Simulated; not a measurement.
# Angle-resolved view of monolayer T-PtSe2, strain +4 %

Wanted: the bands by layer, the work function or ionisation potential, and valence spectra of monolayer T-PtSe2, strain +4 %. Spin–orbit coupling is left out of the bands unless a step names it.

Main program and level: unnamed code; DFT, PBEsol, plane-wave PAW, scalar-relativistic; PAW set soft_1.

This is a report of a sequence of runs, with most program output left out.

The database entry behind the starting cell has ideal inner coordinates that were not refined, so it need not match the best structure at ambient conditions.

**1. Set-up**

Symmetry: P-3m1, No. 164, trigonal system. Conventional cell: a = 3.724 Å, b = 3.724 Å, c = 5.062 Å, α = 90.00°, β = 90.00°, γ = 120.00°. Nearest to Pt lie 6 Se at 2.49 Å. Nearest to Se lie 3 Pt at 2.49 Å. Farther neighbours and most contacts between anions are not listed.

**2. The crystal that the slab is cut from**

The crystal itself, as given and without relaxation, is the reference for what the surface changes.

input.yaml

```yaml
crystal:
  lattice:
    - [3.724, 0.0, 0.0]
    - [-1.862, 3.2250786037, 0.0]
    - [0.0, 0.0, 5.062]
  atoms:
    - { symbol: Pt, position: [0.0, 0.0, 0.0] }
    - { symbol: Se, position: [0.6666666667, 0.3333333333, 0.75] }
    - { symbol: Se, position: [0.3333333333, 0.6666666667, 0.25] }
kpoints:
  mp_grid: { grid: [12, 12, 6] }
scf:
  occupations: { method: fermi_dirac, width: 0.02 }
  n_extra_bands: 12
hamiltonian:
  xc: pbesol
  pseudopotentials: { kind: paw, paw: { folder: soft_1 }, xc_functional: pbe }
output:
  forces: true
  stress: true
  dos:
    projected: true
    de: 0.05
    e_range: [-30, 12]
    nscf_kmesh: { grid: [12, 12, 8] }
```

On the command line:

```sh
$ dft run input.yaml --threads 4 --pin off --max-ram 11264MiB --backend cpu --events-out ev --progress --plain --runs-dir out
```

The job ended after 3.6 s (4 threads of Intel Xeon 6975P-C (Granite Rapids), shared host; peak memory 0.49 GiB; 12 s of CPU time).

Numbers from this step:

```yaml
free_energy: -23235.0327 eV
energy_at_zero_smearing: -23235.0321 eV
smearing_term_ts: 0.001242 eV
fermi_energy: 12.89 eV
symmetry_operations: 12
pressure: 2.128 GPa
zero_of_energy: Fermi level
share_of_occupied_states_in_no_projected_shell: 0.0092 of the occupied states in the window
dos_at_the_fermi_level: 0.2838 states/eV/cell
```

This run's widths, added to any smearing of the DOS itself: Gaussian 0.15 eV, Lorentzian 0.1 eV plus 0.05 an eV of depth. Intensity against binding energy, zero at the Fermi level; values in % of the maximum within 13 eV:

```tsv
binding energy (eV)	21.2 eV	40.8 eV	400 eV	1486.7 eV	8047.8 eV
-1	0.798	0.618	0.941	0.773	0.766
0	3.15	1.65	3.97	2.73	2.50
1	15.8	8.41	19.6	13.6	12.3
2	48.9	32.4	57.0	43.7	40.6
3	50.8	42.8	55.1	48.5	47.3
4	43.1	41.5	43.8	42.5	42.0
5	56.1	49.5	60.5	54.6	53.9
6	68.4	58.0	74.4	65.5	64.0
7	34.3	24.6	40.2	32.0	31.5
8	4.73	3.54	5.76	4.62	4.72
9	1.60	1.33	2.24	1.80	2.01
10	0.875	0.805	1.68	1.29	1.64
11	0.564	0.643	1.93	1.38	2.04
12	-	0.781	3.63	2.45	4.08
13	-	2.63	16.6	10.9	19.2
14	-	5.60	38.4	25.0	44.6
15	-	1.41	14.0	8.88	16.6
16	-	0.478	3.87	2.49	4.57
17	-	0.253	1.47	0.971	1.69
```

Recipe: projected DOS times atomic cross section and asymmetry factor (unpolarised light, 45° from the beam), occupied states only, Fermi edge at 77 K, a Lorentzian width of 0.1 eV growing by 0.05 eV per eV of binding energy, and a resolution of 0.15 eV. Curves are cut 10 eV under the photon energy, above any shell that the free atom's threshold puts out of reach, or at the lower edge of the window: 11.2 eV at 21.2 eV, 17.2 eV at 40.8 eV, 17.2 eV at 400 eV, 17.2 eV at 1486.7 eV and 17.2 eV at 8047.8 eV. Matrix elements of the solid and inelastic losses aren't modelled, nor non-dipole terms, which matter above 3 keV.

Share of each shell in the spectrum's area (%), by photon energy:

```tsv
shell	21.2 eV	40.8 eV	400 eV	1486.7 eV	8047.8 eV
Pt 6s	0.1	0.0	0.7	0.7	2.0
Pt 5d	69.9	95.2	49.1	67.0	61.7
Se 4s	0.0	0.8	17.4	12.6	22.7
Se 4p	30.0	3.9	32.3	19.5	13.4
```

Cross sections used, in Mb an electron:

```tsv
shell	21.2 eV	40.8 eV	400 eV	1486.7 eV	8047.8 eV
Pt 6s	0.067	0.012	0.0018	2.6e-4	1.4e-5
Pt 5d	3.6	3.1	0.0093	0.0022	3.4e-5
Se 4s	-	0.075	0.0099	0.0011	3.3e-5
Se 4p	2.0	0.14	0.0076	6.9e-4	7.5e-6
```

The DOS rests on a finite mesh, so a small value at the Fermi level is uncertain. At the Fermi level the DOS is 0.28 states/eV a cell, and on the broadened curves Se 4p holds 70 % of the total there.

**3. Relaxation**

System of this step: PtSe2. The cell holds 3 atoms: 2 Se and 1 Pt. Cell: a = 3.873 Å, b = 3.873 Å, c = 17.531 Å, α = 90.0°, β = 90.0°, γ = 120.0°. It derives from PtSe2. How the cell was made: sheets cut from a layered crystal; 1 sheet; biaxial strain (%): 4. Regions: L1, 1 atom (1 Se); L2, 1 atom (1 Pt); L3, 1 atom (1 Se). Vacuum lies along c.

Levels and vacuum steps follow bond lengths, so the atoms are relaxed first. A dispersion term is on.

input.yaml

```yaml
crystal:
  lattice:
    - [3.87296, 0.0, 0.0]
    - [-1.93648, 3.3540817482, 0.0]
    - [0.0, 0.0, 17.531]
  atoms:
    - { symbol: Se, position: [0.333333333, 0.666666667, 0.572186413] }
    - { symbol: Pt, position: [0.0, 0.0, 0.5] }
    - { symbol: Se, position: [0.666666667, 0.333333333, 0.427813587] }
kpoints:
  mp_grid: { grid: [6, 6, 1] }
scf:
  occupations: { method: fermi_dirac, width: 0.02 }
  n_extra_bands: 8
hamiltonian:
  xc: pbesol
  pseudopotentials: { kind: paw, paw: { folder: soft_1 }, xc_functional: pbe }
  dispersion: d3bj
output:
  forces: true
  write_potential: true
  volumetric_format: []
relax:
  f_tol: 0.03
  max_steps: 45
```

It took 2.6 s on 4 threads; peak memory 0.53 GiB; 7.8 s of CPU time.

The steps of the relaxation:

```tsv
step	energy less that of the first step (eV)	largest force component (eV/Å)
1	0.0000	0.7349
2	0.0657	1.1742
3	-0.0537	0.0494
4	-0.0539	0.0003
```

Relaxation step 2 was tried and not accepted.

Forces are held to the 12 operations that the run works with; a distortion that breaks them can't arise in this run.

The atoms that moved most (Å):

```tsv
atom	dx	dy	dz	length
Se1	0.000	0.000	-0.072	0.072
Se3	0.000	0.000	0.072	0.072
```

Final coordinates:

```cif
data_structure
_symmetry_space_group_name_H-M 'P 1'
_symmetry_Int_Tables_number 1
_cell_length_a 3.8730
_cell_length_b 3.8730
_cell_length_c 17.5310
_cell_angle_alpha 90.000
_cell_angle_beta 90.000
_cell_angle_gamma 120.000
_cell_volume 227.73
loop_
_atom_site_label
_atom_site_type_symbol
_atom_site_fract_x
_atom_site_fract_y
_atom_site_fract_z
_atom_site_occupancy
Se1 Se 0.33333 0.66667 0.56807 1
Pt2 Pt 0.00000 0.00000 0.50000 1
Se3 Se 0.66667 0.33333 0.43193 1
```

This step gave:

```yaml
free_energy: -23235.4272 eV
fermi_energy: -0.2509 eV
gap_on_the_k_mesh: 1.409 eV
ionisation_potential_upper_face: 5.635 eV
upper_vacuum_level_less_the_lowest_empty_level_kohn_sham_affinity: 4.226 eV
ionisation_potential_lower_face: 5.635 eV
```

The relaxation ends 18 meV an atom lower, with a largest force component of 3.3e-4 eV/Å.

**4. Layer-resolved bands, DOS and potential**

The main run: bands along the zone's path, the projected DOS and the planar potential.

input.yaml

```yaml
crystal:
  lattice:
    - [3.8729600002, 0.0, 0.0]
    - [-1.9364800001, 3.354081748, 0.0]
    - [0.0, 0.0, 17.531]
  atoms:
    - { symbol: Se, position: [0.3333333333, 0.6666666667, 0.5680657635] }
    - { symbol: Pt, position: [0.0, 0.0, 0.5] }
    - { symbol: Se, position: [0.6666666667, 0.3333333333, 0.4319342365] }
kpoints:
  mp_grid: { grid: [12, 12, 1] }
scf:
  occupations: { method: fermi_dirac, width: 0.02 }
  n_extra_bands: 8
hamiltonian:
  xc: pbesol
  pseudopotentials: { kind: paw, paw: { folder: soft_1 }, xc_functional: pbe }
output:
  forces: true
  write_potential: true
  volumetric_format: []
  dos:
    projected: true
    de: 0.05
    e_range: [-30, 12]
    method: { smearing: { sigma: 0.12, scheme: gaussian } }
  eigenstates:
    kpoints:
      - [0.33333333, 0.33333333, 0.0]
      - [0.31666667, 0.31666667, 0.0]
      - [0.3, 0.3, 0.0]
      - [0.28333333, 0.28333333, 0.0]
      - [0.26666667, 0.26666667, 0.0]
      - [0.25, 0.25, 0.0]
      # [... 40 more points ...]
      - [0.36666667, 0.26666667, 0.0]
      - [0.35, 0.3, 0.0]
    e_range: [-8.0, 6.0]
    unfold:
      supercell_matrix: [[1, 0, 0], [0, 1, 0], [0, 0, 1]]
      layers:
        axis: 3
        edges: [0.203767, 0.403414, 0.465775, 0.534225, 0.596586, 0.796233]
```

It took 3.5 s on 4 threads; peak memory 0.61 GiB.

Numbers from this step:

```yaml
free_energy: -23234.7773 eV
fermi_energy: -0.3909 eV
gap_on_the_k_mesh: 1.046 eV
zero_of_energy: valence-band maximum
ionisation_potential_upper_face: 5.584 eV
upper_vacuum_level_less_the_lowest_empty_level_kohn_sham_affinity: 4.563 eV
ionisation_potential_lower_face: 5.584 eV
gap_on_the_path: 1.021 eV
```

A(k,E), total over k along the path and E. Zero: valence-band maximum.

Ten even steps from '0' (0.05 eV⁻¹) to '9' (3.42 eV⁻¹), each cell a mean:
```
000000001333443322322111221000
000000000023332100011222100000
000000000001110000000000000000
000000000001110000000000000000
000000000135663221122233210000
122221123442123322222233455321
555556543210000221123211113455
000111121000000023310000000000
000001121100000111100000000000
000123335665556754321000000000
123321466557876556423311111111
653346421124442111463233456666
345542112321012321125654432233
444433332111111123334589866544
333222113566666533334444553333
666666665321112344444444566666
122223221100000112322344444321
455555554433333444555433333554
544466666666666666653111112245
333211111223333211123321122333
000000000000000000000122221000
000000000000000000000000000000
```
Columns: k along the path (Å⁻¹) from 0 to 2.56; rows upwards: E (eV) from -7.17 to 5.12.

A(k,E), top over k along the path and E. Zero: valence-band maximum.

Values in eV⁻¹, 12 rows by 16 columns, each cell a mean:
```
0.009 0.010 0.018 0.033 0.107 0.268 0.303 0.294 0.203 0.115 0.132 0.132 0.134 0.122 0.034 0.009
0.007 0.007 0.009 0.014 0.020 0.042 0.100 0.066 0.027 0.020 0.022 0.027 0.028 0.018 0.009 0.007
0.025 0.028 0.024 0.024 0.050 0.102 0.132 0.122 0.075 0.068 0.074 0.088 0.102 0.086 0.037 0.025
0.183 0.173 0.170 0.156 0.117 0.063 0.024 0.039 0.086 0.077 0.106 0.103 0.088 0.110 0.166 0.183
0.023 0.025 0.040 0.094 0.093 0.045 0.033 0.038 0.068 0.114 0.046 0.018 0.013 0.014 0.018 0.022
0.048 0.092 0.120 0.160 0.235 0.282 0.290 0.287 0.264 0.203 0.152 0.103 0.045 0.044 0.049 0.043
0.160 0.141 0.138 0.081 0.041 0.079 0.097 0.092 0.057 0.052 0.107 0.125 0.170 0.181 0.166 0.163
0.082 0.059 0.033 0.032 0.040 0.025 0.017 0.020 0.035 0.043 0.048 0.081 0.092 0.070 0.073 0.084
0.131 0.125 0.108 0.081 0.046 0.021 0.014 0.016 0.032 0.061 0.089 0.106 0.142 0.154 0.142 0.131
0.070 0.075 0.090 0.112 0.115 0.110 0.105 0.108 0.113 0.109 0.090 0.078 0.049 0.049 0.067 0.070
0.049 0.051 0.053 0.046 0.047 0.044 0.042 0.043 0.046 0.051 0.055 0.044 0.030 0.034 0.044 0.049
0.007 0.007 0.006 0.006 0.006 0.006 0.006 0.006 0.006 0.006 0.007 0.014 0.024 0.019 0.010 0.007
```
Columns: k along the path (Å⁻¹) from 0 to 2.56; rows upwards: E (eV) from -7.17 to 5.12.

A(k,E), middle over k along the path and E. Zero: valence-band maximum.

Ten even steps from '0' (0.02 eV⁻¹) to '9' (1.93 eV⁻¹), each cell a mean:
```
000000000001110000110000110000
000000000001110000000111000000
000000000000000000000000000000
000000000000000000000000000000
000000000123432110011111100000
111111112221012111111223333211
333334322100000111122211112333
000000110000000012210000000000
000000010000000001000000000000
000111123332123332110000000000
122211343223332234311100001111
653234310011111001342111234556
123431111110001111124543321221
334444332111111112334589876533
333222112577777533334554543333
776544455321112344444333345677
122222221100000112222233334221
334444443332223334444433322333
333345666666666666642111111223
122110011233333211112211112221
000000000000000000000011110000
000000000000000000000000000000
```
Columns: k along the path (Å⁻¹) from 0 to 2.56; rows upwards: E (eV) from -7.17 to 5.12.

Peaks of A(k,E) at the labelled points: for each region the eleven nearest the zero at most, each over 6 % of that point's highest, and the highest may be left out; weight and spread sum the levels within three half widths or 0.3 eV, so near peaks share levels. Peaks of the spectral function, the first 40 of 68 rows:

```tsv
point	weight on	E (eV)	A (1/eV)	weight near the peak	rms spread of levels (eV)
K	total	-5.59	1.937	1	0
K	total	-4.97	3.42	2	0
K	total	-3.55	3.399	2	0
K	total	-2.71	2.022	1	0
K	total	-2.11	2.01	2	0.298
K	total	-1.25	3.344	2	0
K	total	1.63	3.212	2	0
K	top	-5.59	0.08	0.04	0
K	top	-4.97	0.141	0.081	0
K	top	-3.55	0.268	0.162	0
K	top	-2.11	0.186	0.115	0.191
K	top	-1.25	0.307	0.185	0
K	top	1.63	0.397	0.248	0
K	middle	-5.59	0.683	0.338	0
K	middle	-4.97	1.363	0.792	0
K	middle	-3.55	2.193	1.32	0
K	middle	-2.71	1.074	0.564	0
K	middle	-1.25	1.85	1.132	0
K	middle	1.63	1.206	0.749	0
Γ	total	-5.49	3.378	3	0.282
Γ	total	-4.91	1.969	3	0.282
Γ	total	-2.99	3.275	2	0
Γ	total	-1.15	2.103	2	0.268
Γ	total	-0.51	4.414	3	0.075
Γ	total	2.63	3.26	2	0
Γ	total	4.23	1.829	1	0
Γ	total	5.01	2.104	2	0.25
Γ	top	-4.89	0.233	0.169	0.218
Γ	top	-1.13	0.23	0.317	0.252
Γ	top	-0.59	0.518	0.464	0.26
Γ	top	2.63	0.266	0.158	0
Γ	top	4.23	0.456	0.264	0
Γ	top	5.01	0.38	0.467	0.24
Γ	middle	-5.49	2.089	1.705	0.264
Γ	middle	-4.91	0.948	1.705	0.264
Γ	middle	-2.99	2.21	1.369	0
Γ	middle	-1.15	0.585	0.604	0.268
Γ	middle	-0.57	0.893	0.882	0.292
Γ	middle	2.63	1.195	0.741	0
Γ	middle	4.23	0.33	0.179	0
```

The DOS has structure finer than the step of the table below, so its rows give means over 1 eV, whole bins alone (the curve runs from -16.0 to 7.11 eV). Peaks (eV: height): total -12.5: 4.45, -4.7: 5.69, -3.6: 8.31, -2.5: 5.44; Pt 5d -4.9: 3.11, -3.6: 4.57, -2.6: 4.72, -1.6: 1.50; Se 4p -4.7: 2.75, -3.6: 3.28, -0.5: 2.55, 1.8: 2.91; Se 4s -12.5: 3.95; Pt 6s -5.7: 0.416, -4.7: 0.265, 4.8: 0.541, 5.8: 0.754.

* holds the states left over by the projection beside any projected weight of its own. DOS against E, zero at the valence-band maximum; means over each step; values in states/eV/cell:

```tsv
E (eV)	total	Pt 5d	Se 4p	Se 4s	Pt 6s	Pt 6p*
-15	3.4e-5	0	0	2.2e-5	1.0e-5	0
-14	0.593	0.00645	0.0239	0.418	0.142	6.7e-4
-13	2.10	0.125	0.0543	1.81	0.107	0.00434
-12	1.30	0.105	0.00655	1.19	8.5e-4	0.00151
-11	0	0	0	0	0	0
-10	0	0	0	0	0	0
-9	0	0	0	0	0	0
-8	0	0	0	0	0	0
-7	5.3e-5	1.2e-5	2.9e-5	0	1.0e-5	0
-6	1.15	0.286	0.617	0.0335	0.202	0.0122
-5	4.20	2.09	1.85	0.118	0.106	0.0375
-4	2.83	1.45	1.19	0.0799	0.0766	0.0300
-3	2.90	2.21	0.580	0.0359	0.0462	0.0253
-2	2.74	1.43	1.11	0.0698	0.0926	0.0447
-1	2.91	0.864	1.95	0.0243	0.0107	0.0619
0	1.27	0.148	1.10	0.00479	6.7e-4	0.0182
1	0.817	0.252	0.506	0.0312	3.6e-4	0.0277
2	3.02	0.864	2.01	0.0641	6.5e-4	0.0791
3	0.162	0.0469	0.113	1.6e-5	1.8e-6	0.00194
4	0.0880	0.00149	0.0159	0.00727	0.0343	0.0290
5	1.53	0.0201	0.306	0.0387	0.446	0.721
6	2.80	0.0171	0.234	0.0354	0.378	2.14
```

This run's widths, added to any smearing of the DOS itself: Gaussian 0.2 eV, Lorentzian 0.1 eV plus 0.03 an eV of depth. Intensity against binding energy, zero at the valence-band maximum; values in % of the maximum within 13 eV:

```tsv
binding energy (eV)	21.2 eV	150 eV	1486.7 eV	5950 eV	9251.7 eV
-1	0.971	1.08	0.858	0.821	0.829
0	21.9	25.4	14.5	11.7	11.5
1	47.0	49.9	38.8	35.7	35.2
2	43.8	45.4	42.2	41.8	42.1
3	43.9	41.0	46.2	46.9	46.5
4	35.2	36.2	34.2	34.0	34.3
5	76.8	77.1	74.3	73.4	73.2
6	18.4	21.4	16.5	16.7	17.8
7	1.80	2.23	1.83	1.90	2.02
8	0.760	1.25	0.921	1.03	1.15
9	0.441	1.20	0.740	0.923	1.10
10	0.293	1.72	0.887	1.24	1.56
11	0.210	4.04	1.84	2.79	3.66
12	-	35.3	15.2	23.9	31.8
13	-	54.6	23.2	36.9	49.3
14	-	18.5	7.72	12.7	17.4
15	-	2.89	1.26	1.99	2.67
```

Maxima picked by a test of local sharpness, so broad peaks and shoulders can be missing; peaks within 0.45 eV of a curve's cut are left out. Valence peaks, by row:

```tsv
photon energy (eV)	binding energy (eV)	height (% of the maximum within 13 eV)	main shell	its share (%)
21.2	4.868	82.15	Pt 5d	64.11
21.2	3.568	100	Pt 5d	70.37
21.2	2.518	83.07	Pt 5d	88.34
21.2	1.468	56.63	Pt 5d	52.34
21.2	0.6183	49.3	Se 4p	67.21
150	12.52	86.05	Se 4s	94.18
150	4.818	84.5	Pt 5d	51.08
150	3.568	100	Pt 5d	59.07
150	2.518	75.98	Pt 5d	81.07
150	1.468	59.38	Se 4p	54.15
150	0.5683	53.96	Se 4p	75.07
1487	12.52	37.48	Se 4s	83.59
1487	4.868	79.35	Pt 5d	76.13
1487	3.568	100	Pt 5d	80.71
1487	2.518	91.02	Pt 5d	92.46
1487	1.518	50.78	Pt 5d	68.02
1487	0.6683	37.85	Pt 5d	50.71
5950	12.52	58.63	Se 4s	88.95
5950	4.868	78.49	Pt 5d	79.75
5950	3.568	100	Pt 5d	83.64
5950	2.518	93.9	Pt 5d	92.88
5950	1.518	48.66	Pt 5d	73.55
5950	0.6683	33.69	Pt 5d	59.05
9252	12.52	77.74	Se 4s	91.53
9252	4.868	78.69	Pt 5d	78.39
9252	3.568	100	Pt 5d	82.41
9252	2.518	93.78	Pt 5d	91.64
9252	1.518	48.53	Pt 5d	72.66
9252	0.6683	33.13	Pt 5d	59.15
```

(Part 1 of 2 ends here.)

[Logs are printed without paths, hosts, clocks, repeated set-up lines and the standing remarks that a program may print on its own settings, such as how far it seeks lower states.]

[Hosts, paths, dates, database ids (printed as entryN), source tags and the programs' standing remarks are cut or masked in the printed files.]

[Maps of the electrostatic potential energy from the program leave out the sawtooth potential of an applied field or a dipole correction, so their vacuum need not be flat; work functions include it.]
